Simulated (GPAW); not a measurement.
Records of electronic-structure calculations.

### Work function of a 8-layer slab of Li(100) at several levels

The cell holds 8 atoms: 8 Li. Its edges and angles: a = 3.490 Å, b = 3.490 Å, c = 26.215 Å, α = 90.0°, β = 90.0°, γ = 90.0°. Vacuum lies along c.

* method: GPAW, PAW setups; slab in vacuum (and 2 further levels or steps)
* program: GPAW 26.7.0
* settings of one run: mode pw, cutoff 400 eV, PBE, k mesh (9, 9), fermi-dirac smearing, smearing width 0.1 eV, nbands 300, dipole on, probe 4.8 Å
* cost: 9 runs, 15 min in all on 1 thread of Arm Neoverse V2, shared host (the runs of this entry)
* notes: The in-plane lattice was kept as typed, which isn’t the functional’s own and leaves some strain; spin-orbit coupling and temperature are left out.
* work function, upper and lower face: 2.981 and 2.992 eV
* dipole along the normal: 8.7e-4 e Å

With plane waves and PBE the work function is 2.98 eV on the upper face and 2.99 eV on the lower. The measured value for polycrystalline Li, which weights the faces of low work function, is 2.93 eV (as compiled in "Anisotropic work function of elemental crystals", 2019, arxiv:1902.07811); the relaxed upper face lies 0.051 eV over it with PBE, and RPBE comes nearest (2.93 eV). Measured work functions scatter by a tenth of an eV or more between methods.

[Hosts, paths, dates, database ids (printed as entryN), source tags and the programs' standing remarks are cut or masked in the printed files.]
